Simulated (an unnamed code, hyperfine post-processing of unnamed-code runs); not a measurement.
# LiMnPO4: paramagnetic NMR shifts, part 2 of 2

How far does Mn shift the 7Li, 31P and 17O resonances of LiMnPO4 at 298 K?

DFT, PBEsol+U, plane-wave PAW, default files, collinear spin, scalar-relativistic.

So far. Step 2 (Saturated spin state): Spin density in the ac plane at fractional y = 0.169, with atoms of Mn and P and O and Li within 0.2 Å of it.

### 3. Spin flips

Above the ordering point the moments are not free: their couplings set the Weiss constant, which scales every shift. Reversing one ion measures these couplings, and shows at once how much of each shift that ion sends.

File input.yaml:

```yaml
crystal:
  lattice:
    - [8.8184327317, 0.0, 0.0]
    - [0.0, 5.246141, 0.0]
    - [-2.7504096661, 0.0, 8.0421389546]
  atoms:
    - { symbol: Mn, position: [0.7373523652, 0.8177053311, 0.8417623834], spin: -4.1 }
    - { symbol: Mn, position: [0.2517781289, 0.6799964998, 0.4842948424], spin: 4.1 }
    - { symbol: Mn, position: [0.7373523652, 0.1822946689, 0.3417623834], spin: 4.1 }
    - { symbol: Mn, position: [0.2517781289, 0.3200035002, 0.9842948424], spin: 4.1 }
    - { symbol: P, position: [0.369897102, 0.8094028689, 0.8580425836] }
    - { symbol: P, position: [0.8638133565, 0.3085932083, 0.7355877593] }
    - { symbol: P, position: [0.369897102, 0.1905971311, 0.3580425836] }
    - { symbol: P, position: [0.8638133565, 0.6914067917, 0.2355877593] }
    - { symbol: O, position: [0.0103440034, 0.2517218362, 0.8906862107] }
    - { symbol: O, position: [0.3973971107, 0.0999920221, 0.8879873567] }
    - { symbol: O, position: [0.5104381662, 0.689465635, 0.8096362967] }
    - { symbol: O, position: [0.2153129921, 0.7555842922, 0.7106768068] }
    - { symbol: O, position: [0.7136561718, 0.1993135101, 0.7710094521] }
    - { symbol: O, position: [0.8432397118, 0.5994854977, 0.7028101314] }
    - { symbol: O, position: [0.3554224791, 0.3218052439, 0.5158855403] }
    - { symbol: O, position: [0.0103440034, 0.7482781638, 0.3906862107] }
    - { symbol: O, position: [0.3973971107, 0.9000079779, 0.3879873567] }
    - { symbol: O, position: [0.8865214328, 0.1691324144, 0.5840819151] }
    - { symbol: O, position: [0.5104381662, 0.310534365, 0.3096362967] }
    - { symbol: O, position: [0.2153129921, 0.2444157078, 0.2106768068] }
    - { symbol: O, position: [0.7136561718, 0.8006864899, 0.2710094521] }
    - { symbol: O, position: [0.8432397118, 0.4005145023, 0.2028101314] }
    - { symbol: O, position: [0.3554224791, 0.6781947561, 0.0158855403] }
    - { symbol: O, position: [0.8865214328, 0.8308675856, 0.0840819151] }
    - { symbol: Li, position: [0.498982644, 0.313917647, 0.748727382] }
    - { symbol: Li, position: [0.9846433354, 0.8198185443, 0.6126113394] }
    - { symbol: Li, position: [0.498982644, 0.686082353, 0.248727382] }
    - { symbol: Li, position: [0.9846433354, 0.1801814557, 0.1126113394] }
magnetization:
  spin_polarized: true
kpoints:
  mp_grid: { grid: [3, 5, 3] }
scf:
  lower_state_search: "off"
  occupations: { method: fermi_dirac, width: 0.02 }
hamiltonian:
  xc: pbesol
  hubbard: [{ species: Mn, l: d, u_eff: 3.9 }]
output:
  efg:
    contact_densities: true
    quadrupole_moments_barn: { Mn: 0.33, O: -0.02558, Li: -0.0401 }
  forces: false
```

Launch:

```bash
$ dft run input.yaml --threads 4 --pin off --max-ram 16384MiB --backend cpu --events-out ev --progress --plain --runs-dir out
```

The log of the run:

```text
[a pick of lines, long numbers rounded; other set-up, energy and force rows are left out]
[...]
atom   1  Mn V_zz =    +1.471058   η = 0.3700   by run symmetry: allowed   C_q = +11.7381 MHz
[...]
atom   2  Mn V_zz =    +4.461980   η = 0.7071   by run symmetry: allowed   C_q = +35.6038 MHz
[...]
atom   3  Mn V_zz =    +1.471782   η = 0.3708   by run symmetry: allowed   C_q = +11.7439 MHz
[...]
atom   4  Mn V_zz =    +4.460672   η = 0.7069   by run symmetry: allowed   C_q = +35.5933 MHz
[...]
atom   5  P  V_zz =    +0.669059   η = 0.6098   by run symmetry: allowed
[...]
atom   6  P  V_zz =    -0.588458   η = 0.8428   by run symmetry: allowed
[...]
atom   7  P  V_zz =    +0.666904   η = 0.6158   by run symmetry: allowed
[...]
atom   8  P  V_zz =    -0.587772   η = 0.8405   by run symmetry: allowed
[...]
atom   9  O  V_zz =    +8.941865   η = 0.2507   by run symmetry: allowed   C_q = -5.5307 MHz
[...]
atom  14  O  V_zz =    +8.715407   η = 0.4681   by run symmetry: allowed   C_q = -5.3907 MHz
[...]
atom  15  O  V_zz =    +8.478343   η = 0.4549   by run symmetry: allowed   C_q = -5.2440 MHz
[...]
atom  16  O  V_zz =    +8.944074   η = 0.2511   by run symmetry: allowed   C_q = -5.5321 MHz
[...]
atom  21  O  V_zz =    +8.436442   η = 0.5359   by run symmetry: allowed   C_q = -5.2181 MHz
[...]
atom  22  O  V_zz =    +8.717726   η = 0.4680   by run symmetry: allowed   C_q = -5.3921 MHz
[...]
atom  23  O  V_zz =    +8.473537   η = 0.4551   by run symmetry: allowed   C_q = -5.2411 MHz
[...]
atom  24  O  V_zz =    +8.739974   η = 0.3681   by run symmetry: allowed   C_q = -5.4059 MHz
[...]
atom  25  Li V_zz =    +0.052968   η = 0.4316   by run symmetry: allowed   C_q = -0.0514 MHz
[...]
atom  26  Li V_zz =    +0.077704   η = 0.1910   by run symmetry: allowed   C_q = -0.0753 MHz
[...]
atom  27  Li V_zz =    +0.052913   η = 0.4319   by run symmetry: allowed   C_q = -0.0513 MHz
[...]
atom  28  Li V_zz =    +0.077716   η = 0.1900   by run symmetry: allowed   C_q = -0.0754 MHz
[...]
Occupation matrices written to <dir>
```

The job ended after 59 s (4 threads of Intel Xeon Platinum 8488C (Sapphire Rapids), shared host; peak memory 2.7 GiB).

The parallel state has -28236.5807 eV at zero smearing. Each flip reverses one ion with all its periodic images. It gives an energy and, by half the change of the contact field, the share of that set of ions in each shift at 298 K (ppm; atoms of one site can get unlike shares):

```csv
atom reversed,energy (eV),change (meV),Li(1),Li(2),P(1),P(2),O(1),O(2),O(3)
Mn1,-28236.5858,-5.1,17 / 18,8.9 / 105,30 / 4670,4820 / 7700,626 / 778,64 / 225,13 / 9110
Mn2,-28236.5858,-5.1,-4.1 / 91,-5.3 / 129,2840 / 8070,24 / 5610,51 / 11600,254 / 8830,635 / 1960
```

In mean-field theory Θ = ΔE (S + 1) / (6 S k_B), as a plain mean over the flips, not weighted by how often each ion occurs: Θ = -14 K. Couplings between an ion and its own images are missing, and in this cell images lie no farther than 1.2 times the shortest distance between magnetic ions, so couplings that may matter are lost and this Θ is not relied on. Θ = 0 is used for the shifts.

### 4. The ladder of functionals

Spin transfer to the ligands hangs on how far the functional delocalises the open shell, so other levels show how much the fields depend on it.

Contact fields (T) with all moments parallel; times on 4 threads of Intel Xeon Platinum 8488C (Sapphire Rapids), shared host. Each level takes the cutoff that its files ask for.

```csv
level,moment (μB),time,Li(1),Li(2),P(1),P(2),O(1),O(2)
PBEsol +U Mn 3.9 eV,20.00,46 s,0.0232,0.0451,2.97,3.45,2.48,1.78
r2SCAN +U Mn 2 eV,20.00,91 s,0.0118,0.0327,3.08,3.62,3.57,2.79
PBEsol,20.00,44 s,0.0377,0.0666,3.55,4.19,3.41,2.49
```

### 5. From fields to shifts

The shift is δ = B · g μB (S + 1) / (3 k_B (T − Θ)) with g = 2; at 298 K and Θ = 0 K one tesla gives 5260 ppm. The anisotropy is a sum over point dipoles on the Mn ions, scaled alike; on atoms bound to Mn, spin in their own p shell adds an anisotropy that this leaves out.

```csv
site,nucleus,δ_iso (ppm),with the calculated Θ,reduced anisotropy (ppm),asymmetry
Li(1),7Li,122,117,994,0.59
Li(2),7Li,237,227,1530,0.82
P(1),31P,15600,14900,-822,0.48
P(2),31P,18200,17300,665,0.71
O(1),17O,13100,12500,5910,0.14
O(2),17O,9370,8960,5480,0.09
O(3),17O,11700,11200,5630,0.28
O(4),17O,13200,12600,5070,0.21
O(5),17O,10700,10200,5520,0.14
O(6),17O,8910,8520,5170,0.09
O(7),17O,9870,9430,5390,0.02
O(8),17O,11300,10800,5270,0.18
```

The reduced anisotropy is δ_zz − δ_iso, with zz the principal value farthest from δ_iso. The Weiss constant adds its own doubt: exchange couplings from semilocal functionals with a U can miss even their sign, and a Θ lower by 100 K would lower every shift by 25 %.

7Li MAS at 2.35 T (38.9 MHz), 60 kHz, 298 K; contact and dipolar shift alone, no orbital or quadrupolar part; lines under 1.5 % of the strongest are left out. NMR lines, with heights relative to the strongest:

```csv
position (ppm),label,intensity
-1420.8,Li(1) -1,3.3
-1305.7,Li(2) -1,7.9
122.1,Li(1) centre,100
237.2,Li(2) centre,90
1664.9,Li(1) +1,3.0
1780.1,Li(2) +1,7.3
```

31P MAS at 2.35 T (40.5 MHz), 60 kHz, 298 K; contact and dipolar shift alone, no orbital or quadrupolar part; lines under 1.5 % of the strongest are left out. Lines of the NMR spectrum (strongest = 100):

```csv
position (ppm),label,intensity
14141.6,P(1) -1,2.1
15621.6,P(1) centre,99
16676.6,P(2) -1,1.6
17101.6,P(1) +1,2.3
18156.6,P(2) centre,100
19636.6,P(2) +1,1.5
```

### 6. Summary of results

```yaml
spin_of_mn: 2.50
weiss_constant_mean_field_rough_not_used: -14 K
7li_contact_shift_at_298_k_theta_0_k: 122, 237 ppm
31p_contact_shift_at_298_k_theta_0_k: 15600, 18200 ppm
17o_contact_shift_at_298_k_theta_0_k: 13100, 9370, 11700, 13200, 10700, 8910, 9870, 11300 ppm
```

What this shows: At 298 K the Mn moments shift 7Li on Li(1) by 122 ppm, 7Li on Li(2) by 237 ppm, 31P on P(1) by 15600 ppm, 31P on P(2) by 18200 ppm, 17O on O(1) by 13100 ppm and 17O on O(2) by 9370 ppm, scaled with a pure Curie law. No measured Weiss constant is at hand, and the one from single flips is too rough to scale with, so the shifts are given for a pure Curie law; each 30 K of Θ would move them by about 10 %. The calculated Θ of -14 K would multiply them by 0.96. Over the levels shown that keep the moment, the field at Li(1) runs from 0.0118 T (r2SCAN +U Mn 2 eV) to 0.0377 T (PBEsol). 1 further run of this session (trial settings, or flips that did not finish) is not shown. All this holds only well above the ordering temperature and the strongest exchange, neither of which is computed. The orbital (chemical) shift and the pseudocontact shift from g anisotropy are not included. For anions bound to the magnetic ion the point-dipole anisotropy lacks the spin in their own p orbitals, and their lines are broad and relax fast. The dipole sum is for a spherical crystallite; bulk susceptibility, which broadens real lines, and quadrupolar couplings are left out.

[Logs are printed without paths, hosts, clocks, repeated set-up lines and the standing remarks that a program may print on its own settings, such as how far it seeks lower states.]

[Hosts, paths, dates, database ids (printed as entryN), source tags and the programs' standing remarks are cut or masked in the printed files.]
